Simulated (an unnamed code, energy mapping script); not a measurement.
**EuO in the rock-salt structure: J from the energies of magnetic orders**

How strongly do the moments of EuO in the rock-salt structure couple under PBE+U (6 eV)? The plan is to run several orders and fit a Heisenberg model.

Program: the unnamed code. Level of theory: PBE with U = 6 eV on Eu f, ortho-atomic projectors; plane waves, U on orthogonalised atomic orbitals unless named otherwise, collinear spin, no spin–orbit coupling. Results are calculated unless marked as measured.

**Measured values to reproduce.**

“Epitaxy, stoichiometry, and magnetic properties of Gd-doped EuO films on YSZ (001)” (2009, arxiv:0903.1632) quotes from earlier work for EuO, rock salt (literature value, 300 K): lattice constant a (cubic lattice constant) 5.144 Å [Literature value at room temperature, quoted for substrate matching].

“Growth of EuO single crystals at reduced temperatures” (2016, arxiv:1611.07465) quotes from earlier work for EuO, rock salt (undoped EuO, earlier literature): ordering temperature (Curie temperature of pristine EuO) 69 K [literature value quoted for comparison].

## Step 1: Starting point

It takes space group Fm-3m (No. 225, cubic). The conventional cell has a = 5.180 Å, b = 5.180 Å, c = 5.180 Å, α = 90.00°, β = 90.00°, γ = 90.00°. Nearest to Eu lie 6 O at 2.59 Å. O has 6 Eu at 2.59 Å nearest. rocksalt prototype, lattice guessed from radii. Farther neighbours and most contacts between anions are not listed.

This cell was built for the study (rocksalt prototype, lattice guessed from radii), not taken from an experiment; the compound need not form in this structure.

The cell was relaxed beforehand in the unnamed code under PBE with U = 6 eV on Eu f, ortho-atomic projectors, from parallel moments.

A Hubbard U penalises fractional filling of the shell. It raises the cost of virtual hops to the neighbours, so couplings that rest on such hops usually weaken.

## Step 2: Which atoms carry moments

One run in the crystal's own cell, under PBE with U = 5.4 eV on Eu f, ortho-atomic projectors, shows which elements keep a moment. Transition or f elements with 0.3 μB or more enter the spin model; moments induced on other atoms do not.

Input file input.yaml:

```yaml
crystal:
  lattice:
    - [0.0, 2.58989784, 2.58989784]
    - [2.58989784, 0.0, 2.58989784]
    - [2.58989784, 2.58989784, 0.0]
  atoms:
    - { symbol: Eu, position: [0.0, 0.0, 0.0], spin: 7.0 }
    - { symbol: O, position: [0.5, 0.5, 0.5] }
magnetization:
  spin_polarized: true
kpoints:
  mp_grid: { grid: [9, 9, 9] }
hamiltonian:
  xc: pbe
  hubbard:
    sites: [{ species: Eu, l: f, u_eff: 5.4 }]
    projectors: ortho-atomic
scf:
  occupations: { method: fermi_dirac, width: 0.05 }
output:
  eigenvalues: true
```

Run with:

```
$ dft run input.yaml --threads 4 --pin off --max-ram 8192MiB --backend cpu --events-out ev --progress --plain --runs-dir out
```

Numbers of over 12 decimals in the logs are rounded to 6 here.

Output:

```text
Engine: dft, aarch64-unknown-linux-gnu
Pseudopotentials: kind: paw
Pseudopotential: Eu, paw, valence charge 17, recommended cutoff 420 eV (normal), Eu.paw
Pseudopotential: O, paw, valence charge 6, recommended cutoff 420 eV (normal), O.paw
Functional definition: PBE
  parameter kappa = 0.804
  parameter beta = 0.066725
  exchange = pbe_x(kappa = kappa, mu = beta*pi^2/3)
  correlation = pbe_c(beta = beta)
Crystal: 2 atoms, lattice volume = 34.744 Å³
Basis set: ecut = 420 eV, 645 PW (Γ)
Bands: 22, of which v1, the nominal top of the filled ones, is band 12 counted from 1 (11 counted from 0)
Symmetry: 48 space group operations
Space group: Fm-3m (ITA 225), of the structure as read, at distance tolerance 3.3e-5 Å
Magnetic group: BNS 225.116 (UNI 1618), of the structure as read, at distance tolerance 3.3e-5 Å
k-points: 35 of 729
Non-local potential: Eu, projectors of the file, l = 0: 3, l = 1: 2, l = 2: 2, l = 3: 3
Non-local potential: O, projectors of the file, l = 0: 2, l = 1: 2, l = 2: 1
PAW form: soft (Blöchl's): semilocal exchange-correlation on the pseudo side does not see the compensation charge
PAW one-centre angular grid: Eu, 590 points (default); XC on 64 Gauss nodes
PAW one-centre angular grid: O, 110 points (default); XC on 64 Gauss nodes
Initial density: superposition of atomic densities (chi_scale 0.1, normalization cell)
Initial wavefunctions: pseudopotential atomic-orbital guess
Functional: x = pbe(κ = 0.804, μ = 0.219515), c = pbe(β = 0.066725)
SCF iter   1: F=—  HF=-9336.492030 eV  |F-HF|=—  |Δ(HF+E_count)|=         —  Δρ=7.83e-2 (↑7.83e-2 ↓7.07e-2)  dr2=6.43e0  dr2_m=4.35e-1  M=6.969 μB ∫|m|=7.023 μB  β_m=0.30  ethr=3.10e-3  ⟨swp⟩=5.6  Hψ=6683  notcnv=0  defer=12
preconditioner: auto → Kerker (q_TF=auto, 2.547 Å⁻¹)  [metal: Δε(μ)=0.088 eV  Ē_g=16.494 eV  σ=0.050 eV  W_gap=0.39  n_scr=14 (ndim 8)  ℏωp=28.9 eV  f_vac=0.000  D(μ)=0.20/eV (n_scr^D=0)]
spin=Collinear: Kerker preconditioning applied to the charge; magnetization (m = ρ↑ − ρ↓) channel mixes plain (no charge-response kernel on spin).
SCF iter   2: F=—  HF=-9335.645804 eV  |F-HF|=—  |Δ(HF+E_count)|=   8.46e-1  Δρ=4.34e-2 (↑4.34e-2 ↓3.75e-2)  dr2=1.70e0  dr2_m=2.09e-1  M=6.985 μB ∫|m|=7.082 μB  β_m=0.44  ethr=3.10e-3  ⟨swp⟩=2.8  Hψ=3487  notcnv=0
SCF iter   3: F=—  HF=-9336.218824 eV  |F-HF|=—  |Δ(HF+E_count)|=   5.73e-1  Δρ=2.56e-2 (↑2.56e-2 ↓1.54e-2)  dr2=3.51e-1  dr2_m=4.41e-2  M=7.000 μB ∫|m|=7.160 μB  β_m=0.72  ethr=3.10e-3  ⟨swp⟩=2.9  Hψ=2935  notcnv=0
SCF iter   4: F=—  HF=-9336.538161 eV  |F-HF|=—  |Δ(HF+E_count)|=   3.19e-1  Δρ=8.40e-3 (↑8.40e-3 ↓5.82e-3)  dr2=5.20e-2  dr2_m=4.27e-3  M=7.000 μB ∫|m|=7.182 μB  β_m=0.70  ethr=1.53e-3  ⟨swp⟩=2.7  Hψ=3598  notcnv=0
[...]
preconditioner: auto → none  [insulator: Δε(μ)=0.250 eV  Ē_g=15.706 eV  σ=0.050 eV  W_gap=0.83  n_scr=14 (ndim 8)  ℏωp=28.9 eV  f_vac=0.000  D(μ)=0.03/eV (n_scr^D=0)  ε∞_Penn≈4.4]
SCF iter   2: F=—  HF=-9336.552980 eV  |F-HF|=—  |Δ(HF+E_count)|=   7.23e-5  Δρ=6.73e-4 (↑6.73e-4 ↓1.46e-4)  dr2=1.97e-4  dr2_m=2.53e-5  M=7.000 μB ∫|m|=7.191 μB  β_m=0.30  ethr=3.20e-8  ⟨swp⟩=3.0  Hψ=3251  notcnv=0
SCF iter   3: F=—  HF=-9336.552908 eV  |F-HF|=—  |Δ(HF+E_count)|=   7.23e-5  Δρ=1.11e-4 (↑1.11e-4 ↓8.59e-5)  dr2=8.78e-6  dr2_m=8.12e-7  M=7.000 μB ∫|m|=7.191 μB  β_m=0.28  ethr=3.20e-8  ⟨swp⟩=2.4  Hψ=2872  notcnv=0
SCF iter   4: F=—  HF=-9336.552906 eV  |F-HF|=—  |Δ(HF+E_count)|=   1.73e-6  Δρ=3.29e-5 (↑3.29e-5 ↓2.16e-5)  dr2=1.71e-7  dr2_m=1.62e-7  M=7.000 μB ∫|m|=7.191 μB  β_m=0.28  ethr=3.20e-8  ⟨swp⟩=2.4  Hψ=2075  notcnv=0
SCF iter   5: F=—  HF=-9336.552906 eV  |F-HF|=—  |Δ(HF+E_count)|=   1.00e-7  Δρ=2.80e-5 (↑2.80e-5 ↓1.89e-5)  dr2=6.12e-8  dr2_m=1.31e-7  M=7.000 μB ∫|m|=7.191 μB  β_m=0.64  ethr=4.35e-10  ⟨swp⟩=4.0  Hψ=4621  notcnv=0
SCF iter   6: F=-9336.552906 eV  HF=-9336.552906 eV  |F-HF|=7.91e-9  |Δ(HF+E_count)|=   2.07e-7  Δρ=5.32e-6 (↑5.32e-6 ↓5.18e-6)  dr2=1.70e-9  dr2_m=7.31e-9  M=7.000 μB ∫|m|=7.191 μB  ethr=2.66e-10  ⟨swp⟩=4.1  Hψ=4949  notcnv=0
SCF 1 converged in 6 iterations: F = -9336.552906 eV  dr2 = 1.70e-9
[...]
SCF converged after 15 iterations (9 of them in the search for the orbital order of the open f shells)
Magnetization: 7.0000 μB (15.0000 up, 8.0000 down)
Absolute magnetization: 7.1911 μB (∫|ρ↑−ρ↓|, with the PAW one-centre terms)
Spin contamination: 0.0132 ħ² per cell (⟨S²⟩ above its minimum at these occupations)
Per-site moments (μB) at R_I (Å): [(6.765552, 1.068332859), (-0.083304, 1.068332859)]
Free energy (F): -9336.552906 eV
Harris-Foulkes:  -9336.552906 eV  (|F-HF|=7.91e-9)
Internal energy: -9336.552494 eV  (E = F + TS)
E sigma→0 (E₀):  -9336.552700 eV
Entropy (-TS):   -0.000413 eV (-0.206 meV/atom)
Fermi energy:    12.700671 eV
--- Per-component energies (eV) ---
  E_band       = 49.196368
  E_kinetic    = 526.595378
  E_local      = -1992.961805  (includes V_loc(G=0)·N_el)
  E_nonlocal   = 527.548321
  E_hartree    = 783.147533
  E_xc         = -252.087567
  E_vxc        = -298.473071  (∫ρ·V_xc dr)
  E_hubbard    = 0.238482  (on-site DFT+U / exact-exchange correction)
  E_vhub       = -18.282825  (the Hubbard potential's part of the band-sum identity)
  E_paw        = -6548.849915  (= ΣΔE_a)
  E_vpaw       = -261.527320  (= ΣTr[D̂ρ^β])
  E_aug_tail   = 0.002348  (compensation charges beyond the density's cutoff)
  E_ewald      = -2380.185269
  E_smearing   = -0.000413  (= −TS)
  E_closure    = -0.000000  (closes the sum)
  Σ components = -9336.552906   (vs F -9336.552906, Δ=0.00e0)
--- Band table (eV; the first three rows and the last of 70) ---
  k-point 0 ↑: bands = [... 8 lower, 11.5041, 11.9276, 11.9276, 11.9276, 12.5835, 12.5835, 12.5835, 13.4850, ... 6 higher]
  k-point 1 ↑: bands = [... 8 lower, 11.5171, 11.8871, 11.8871, 11.9285, 12.3783, 12.4504, 12.4504, 14.1309, ... 6 higher]
  k-point 2 ↑: bands = [... 8 lower, 11.5574, 11.8010, 11.8010, 11.9312, 12.1260, 12.1963, 12.1963, 15.4685, ... 6 higher]
  k-point 34 ↓: bands = [... 8 lower, 15.8764, 16.9164, 19.1421, 21.2761, 21.4089, 21.5287, 21.9110, 21.9436, ... 6 higher]
Occupation matrices written to <dir>
```

It took 8 s on 4 threads of Arm Neoverse N1, shared host; peak memory 0.38 GiB; 20 s of CPU time.

Spin moment in the sphere by atom:

| atom | spin moment in the sphere (μB) |
| --- | --- |
| Eu1 | 6.77 |
| O2 | -0.08 |

The run ends ferromagnetic; Eu carries the moments.

## Step 3: Seed run in the crystal's own cell

A corrected shell can settle in several orbital fillings. One parallel run, with an occupation width a fifth wider than the orders use, therefore is to supply the occupation matrices. All orders start from them.

input.yaml, the sections that differ from step 2:

```yaml
hamiltonian:
  xc: pbe
  hubbard:
    sites: [{ species: Eu, l: f, u_eff: 6.0 }]
    projectors: ortho-atomic
scf:
  occupations: { method: fermi_dirac, width: 0.06 }
# crystal, magnetization, kpoints, output: as in step 2
```

Output:

```text
[...]
Crystal: 2 atoms, lattice volume = 34.744 Å³
Basis set: ecut = 420 eV, 645 PW (Γ)
Bands: 22, of which v1, the nominal top of the filled ones, is band 12 counted from 1 (11 counted from 0)
Symmetry: 48 space group operations
[...]
k-points: 35 of 729
[...]
SCF iter   1: F=—  HF=-9336.370907 eV  |F-HF|=—  |Δ(HF+E_count)|=         —  Δρ=8.06e-2 (↑8.06e-2 ↓7.08e-2)  dr2=6.54e0  dr2_m=4.57e-1  M=6.980 μB ∫|m|=7.035 μB  β_m=0.30  ethr=3.10e-3  ⟨swp⟩=5.5  Hψ=6671  notcnv=0  defer=18
[...]
SCF iter   6: F=-9336.527809 eV  HF=-9336.527809 eV  |F-HF|=3.91e-9  |Δ(HF+E_count)|=   1.08e-7  Δρ=4.19e-6 (↑3.72e-6 ↓4.19e-6)  dr2=9.81e-10  dr2_m=4.20e-9  M=7.000 μB ∫|m|=7.189 μB  ethr=1.18e-10  ⟨swp⟩=1.1  Hψ=4175  notcnv=0
SCF 1 converged in 6 iterations: F = -9336.527809 eV  dr2 = 9.81e-10
[...]
SCF converged after 15 iterations (9 of them in the search for the orbital order of the open f shells)
an eigenvalue changed by more than its tolerance at an iteration that met the thresholds in force, so the SCF went on 1 time: the last check found none over its tolerance
Magnetization: 7.0000 μB (15.0000 up, 8.0000 down)
Absolute magnetization: 7.1893 μB (∫|ρ↑−ρ↓|, with the PAW one-centre terms)
[...]
Per-site moments (μB) at R_I (Å): [(6.772706, 1.068332859), (-0.082680, 1.068332859)]
Free energy (F): -9336.527809 eV
[...]
Internal energy: -9336.527557 eV  (E = F + TS)
E sigma→0 (E₀):  -9336.527683 eV
Entropy (-TS):   -0.000252 eV (-0.126 meV/atom)
Fermi energy:    12.631153 eV
[...]
--- Band table (eV; the first three rows and the last of 70) ---
  k-point 0 ↑: bands = [... 8 lower, 11.2673, 11.6952, 11.6952, 11.6952, 12.4225, 12.4225, 12.4225, 13.5009, ... 6 higher]
  k-point 1 ↑: bands = [... 8 lower, 11.2821, 11.6554, 11.6554, 11.6961, 12.2018, 12.2784, 12.2784, 14.1448, ... 6 higher]
  k-point 2 ↑: bands = [... 8 lower, 11.3260, 11.5697, 11.5697, 11.6989, 11.9208, 11.9985, 11.9985, 15.4829, ... 6 higher]
  k-point 34 ↓: bands = [... 8 lower, 15.8847, 16.9289, 19.1526, 21.4281, 21.6714, 21.7693, 22.2289, 22.2511, ... 6 higher]
Occupation matrices written to <dir>
```

Run time: 6.7 s. Hardware: 4 threads; peak memory 0.38 GiB.

This step gave:

```yaml
final_state: ferromagnetic
electrons_in_the_corrected_shells: 6.955 e
largest_moment: 6.773 μB
```

## Step 4: Parallel start in cell A (4 atoms)

Each cell gets its own parallel run on the same mesh, so that most of the mesh error cancels in the differences.

Input file input.yaml:

```yaml
crystal:
  lattice:
    - [0.0, -2.58989784, -2.58989784]
    - [0.0, 2.58989784, -2.58989784]
    - [5.17979568, 0.0, 0.0]
  atoms:
    - { symbol: Eu, position: [0.5, 0.5, 0.5], spin: 7.0 }
    - { symbol: Eu, position: [0.0, 0.0, 0.0], spin: 7.0 }
    - { symbol: O, position: [0.5, 0.5, 0.0] }
    - { symbol: O, position: [0.0, 0.0, 0.5] }
magnetization:
  spin_polarized: true
kpoints:
  mp_grid: { grid: [7, 7, 5] }
hamiltonian:
  xc: pbe
  hubbard:
    sites:
      - { species: Eu, l: f, u_eff: 6.0 }
      - { site: 0, l: f, u_eff: 6.0, starting_ns: [{ spin: up, occupation_matrix: eu1_major }, { spin: down, occupation_matrix: eu1_minor }] }
      - { site: 1, l: f, u_eff: 6.0, starting_ns: [{ spin: up, occupation_matrix: eu1_major }, { spin: down, occupation_matrix: eu1_minor }] }
    projectors: ortho-atomic
    occupation_matrices:
      eu1_major:
        matrix:
          - [0.99, 0.0, 0.0, 0.0, 0.0, 0.0, 0.0]
          - [0.0, 0.992, 0.0, 0.0, 0.0, 0.002, 0.0]
          - [0.0, 0.0, 0.992, 0.0, 0.0, 0.0, -0.002]
          - [0.0, 0.0, 0.0, 0.994, 0.0, 0.0, 0.0]
          - [0.0, 0.0, 0.0, 0.0, 0.987, 0.0, 0.0]
          - [0.0, 0.002, 0.0, 0.0, 0.0, 0.991, 0.0]
          - [0.0, 0.0, -0.002, 0.0, 0.0, 0.0, 0.991]
      eu1_minor:
        matrix:
          - [0.004, 0.0, 0.0, 0.0, 0.0, 0.0, 0.0]
          - [0.0, 0.003, 0.0, 0.0, 0.0, -0.001, 0.0]
          - [0.0, 0.0, 0.003, 0.0, 0.0, 0.0, 0.001]
          - [0.0, 0.0, 0.0, 0.002, 0.0, 0.0, 0.0]
          - [0.0, 0.0, 0.0, 0.0, 0.001, 0.0, 0.0]
          - [0.0, -0.001, 0.0, 0.0, 0.0, 0.003, 0.0]
          - [0.0, 0.0, 0.001, 0.0, 0.0, 0.0, 0.003]
scf:
  occupations: { method: fermi_dirac, width: 0.05 }
output:
  eigenvalues: true
  write_density: true
  write_potential: true
  elf: true
  volumetric_format: npy
```

Output:

```text
Warning: crystal.symmetry: narrowed to the stabiliser of the occupation matrices — unitary ops 32 → 16; lowered by the specified shells (site 0, l: f), (site 1, l: f); largest admitted image defect 4.4e-16, smallest excluded 5.6e-4 — at a rounding scale rather than a splitting's, so precision (not physics) most likely lowered the group: (i) a fixed point transcribed at too few decimals — re-emit the block at full precision (to 7 decimals or more, rounded to nearest) from a symmetrised source (a converged report's `n_mat` / `n_mat_spinor`) (of a frozen-density pass: in the run whose state it reads); [rest of the remark cut]
[...]
Crystal: 4 atoms, lattice volume = 69.488 Å³
Basis set: ecut = 420 eV, 1337 PW (Γ)
Bands: 36, of which v1, the nominal top of the filled ones, is band 23 counted from 1 (22 counted from 0)
Symmetry: 16 space group operations
k-points: 48 of 245
[...]
Starting moments: Σ|m| = 14 μB on 2 of 4 sites
[...]
SCF iter   1: F=—  HF=-18671.442297 eV  |F-HF|=—  |Δ(HF+E_count)|=         —  Δρ=3.49e-1 (↑3.49e-1 ↓2.72e-1)  dr2=1.48e1  dr2_m=5.90e1  M=14.000 μB ∫|m|=14.403 μB  β_m=1.00  ethr=3.10e-3  ⟨swp⟩=5.2  Hψ=11840  notcnv=0
[...]
spin=Collinear: Resta preconditioning applied to the charge; magnetization (m = ρ↑ − ρ↓) channel mixes plain (no charge-response kernel on spin).
SCF iter   2: F=—  HF=-18656.551744 eV  |F-HF|=—  |Δ(HF+E_count)|=    1.49e1  Δρ=6.36e-2 (↑6.36e-2 ↓3.23e-2)  dr2=2.82e0  dr2_m=1.05e0  M=14.000 μB ∫|m|=14.356 μB  β_m=1.00  ethr=3.10e-3  ⟨swp⟩=3.5  Hψ=9515  notcnv=0  defer=211
[...]
SCF iter   5: F=—  HF=-18670.214444 eV  |F-HF|=—  |Δ(HF+E_count)|=    4.00e0  Δρ=7.57e-3 (↑5.78e-3 ↓7.57e-3)  dr2=1.25e-2  dr2_m=2.49e-2  M=14.000 μB ∫|m|=14.373 μB  β_m=0.30  ethr=1.03e-4  ⟨swp⟩=3.6  Hψ=8317  notcnv=0  defer=232
[...]
spin-set hold released at iteration 5 (site moments contracting): the magnetisation degrees of freedom join the quasi-Newton model from the next iteration; the mixer history was flushed
SCF iter   6: F=—  HF=-18671.502591 eV  |F-HF|=—  |Δ(HF+E_count)|=    1.29e0  Δρ=7.66e-3 (↑5.00e-3 ↓7.66e-3)  dr2=1.11e-2  dr2_m=2.36e-2  M=14.000 μB ∫|m|=14.369 μB  β_m=0.64  ethr=2.72e-5  ⟨swp⟩=3.3  Hψ=7241  notcnv=0  defer=231
[...]
SCF iter  13: F=-18673.054745 eV  HF=-18673.054745 eV  |F-HF|=8.29e-9  |Δ(HF+E_count)|=   5.65e-7  Δρ=2.97e-6 (↑2.97e-6 ↓1.63e-6)  dr2=9.00e-9  dr2_m=1.71e-9  M=14.000 μB ∫|m|=14.378 μB  ethr=2.17e-10  ⟨swp⟩=11.3  Hψ=15466  notcnv=0
SCF 1 converged in 13 iterations: F = -18673.054745 eV  dr2 = 9.00e-9
[...]
SCF converged after 13 iterations
Magnetization: 14.0000 μB (30.0000 up, 16.0000 down)
Absolute magnetization: 14.3776 μB (∫|ρ↑−ρ↓|, with the PAW one-centre terms)
[...]
Per-site moments (μB) at R_I (Å): [(6.772834, 1.068332859), (6.772834, 1.068332859), (-0.082453, 1.068332859), (-0.082453, 1.068332859)]
Free energy (F): -18673.054745 eV
[...]
Internal energy: -18673.054485 eV  (E = F + TS)
E sigma→0 (E₀):  -18673.054615 eV
Entropy (-TS):   -0.000259 eV (-0.065 meV/atom)
Fermi energy:    12.614619 eV
[...]
--- Specified on-site occupations, and those of the state reported ---
  electrons in the specified blocks: 13.9120 specified, 13.9108 found
  site 0 (l=f) ↓: largest change of an orbital's occupation 0.0009; electrons 0.0190 specified, 0.0178 found; spectral distance 0.0014
[...]
site 0 (l=f) ↑: largest change of an orbital's occupation 0.0004; electrons 6.9370 specified, 6.9377 found; spectral distance 0.0007
[...]
--- Band table (eV; the first three rows and the last of 96) ---
  k-point 0 ↑: bands = [... 19 lower, 11.5706, 11.5706, 11.6534, 11.6965, 11.6965, 11.6971, 12.1925, 12.1925, ... 9 higher]
  k-point 1 ↑: bands = [... 19 lower, 11.5632, 11.5632, 11.5683, 11.6655, 11.6655, 11.6713, 12.1323, 12.1886, ... 9 higher]
  k-point 2 ↑: bands = [... 19 lower, 11.5623, 11.5623, 11.6012, 11.6012, 11.6084, 11.6474, 11.8346, 12.1935, ... 9 higher]
  k-point 47 ↓: bands = [... 19 lower, 17.3540, 19.1300, 19.2160, 21.1180, 21.2598, 21.6385, 21.6396, 21.7110, ... 9 higher]
Occupation matrices written to <dir>
```

The job ended after 16 s (4 threads; peak memory 0.51 GiB; 51 s of CPU time).

Spin moment in the sphere by atom:

| atom | spin moment in the sphere (μB) |
| --- | --- |
| Eu1 | 6.77 |
| Eu2 | 6.77 |
| O3 | -0.08 |
| O4 | -0.08 |

The run ends ferromagnetic.

Spin density in the ac plane of the conventional cell at fractional y = 0.000, with atoms of Eu and O within 0.2 Å of it.

Ten even steps from '_' (0 e/Å³) to '@' (14 e/Å³), each cell a mean:
```
##::____________________..++
..________________________..
____________________________
____________________________
____________________________
____________::--..__________
__________..##@@--__________
__________..++##::__________
____________....____________
____________________________
____________________________
____________________________
--..______________________::
@@--____________________..##
```
Columns run along a (5.2 Å), rows up along c (5.2 Å), edges of the conventional cell, whose origin can differ from the input's. Atoms in or near the plane, at fractional coordinates: Eu at (0.50, 0.50), Eu at (0.00, 0.00), O at (0.00, 0.50), O at (0.50, 0.00).

ELF in the ac plane of the conventional cell at fractional y = 0.000, with atoms of Eu and O within 0.2 Å of it. It is the smooth field of the valence electrons, not physical close to the nuclei.

Values, 14 rows by 14 columns, each cell a mean:
```
0.37 0.70 0.65 0.21 0.38 0.77 0.71 0.63 0.78 0.61 0.18 0.45 0.75 0.52
0.75 0.72 0.47 0.13 0.29 0.66 0.77 0.78 0.74 0.48 0.13 0.29 0.65 0.75
0.48 0.37 0.17 0.06 0.13 0.29 0.38 0.40 0.34 0.21 0.07 0.10 0.29 0.45
0.18 0.15 0.09 0.05 0.06 0.13 0.20 0.22 0.16 0.08 0.04 0.07 0.13 0.17
0.63 0.55 0.34 0.10 0.17 0.47 0.65 0.68 0.57 0.30 0.09 0.21 0.48 0.61
0.76 0.78 0.56 0.15 0.37 0.72 0.70 0.65 0.74 0.57 0.17 0.34 0.74 0.79
0.49 0.76 0.63 0.19 0.48 0.74 0.37 0.17 0.64 0.68 0.23 0.40 0.78 0.63
0.61 0.78 0.61 0.18 0.45 0.75 0.51 0.36 0.69 0.65 0.21 0.38 0.77 0.70
0.78 0.73 0.48 0.13 0.29 0.64 0.74 0.74 0.71 0.47 0.13 0.29 0.66 0.77
0.40 0.34 0.21 0.07 0.10 0.29 0.45 0.49 0.38 0.17 0.06 0.13 0.29 0.38
0.22 0.16 0.08 0.04 0.07 0.12 0.16 0.17 0.14 0.09 0.05 0.06 0.12 0.20
0.67 0.57 0.30 0.09 0.21 0.49 0.62 0.64 0.56 0.34 0.10 0.17 0.47 0.65
0.64 0.74 0.57 0.17 0.34 0.73 0.78 0.76 0.78 0.56 0.15 0.37 0.72 0.70
0.17 0.64 0.68 0.23 0.40 0.78 0.61 0.47 0.76 0.63 0.19 0.49 0.74 0.36
```
Columns run along a (5.2 Å), rows up along c (5.2 Å), edges of the conventional cell, whose origin can differ from the input's. Atoms in or near the plane, at fractional coordinates: Eu at (0.50, 0.50), Eu at (0.00, 0.00), O at (0.00, 0.50), O at (0.50, 0.00).

(Part 1 of 3 ends here.)

[Logs and program files are shortened in this print: banners, set-up blocks, solver, clock and traceback lines can be left out without a mark of their own.]

[Logs are printed without paths, hosts, clocks, repeated set-up lines and the standing remarks that a program may print on its own settings, such as how far it seeks lower states.]

[Hosts, paths, dates, database ids (printed as entryN), source tags and the programs' standing remarks are cut or masked in the printed files.]

[Where a cell is said to come from a database of computed structures, the database is the Materials Project.]
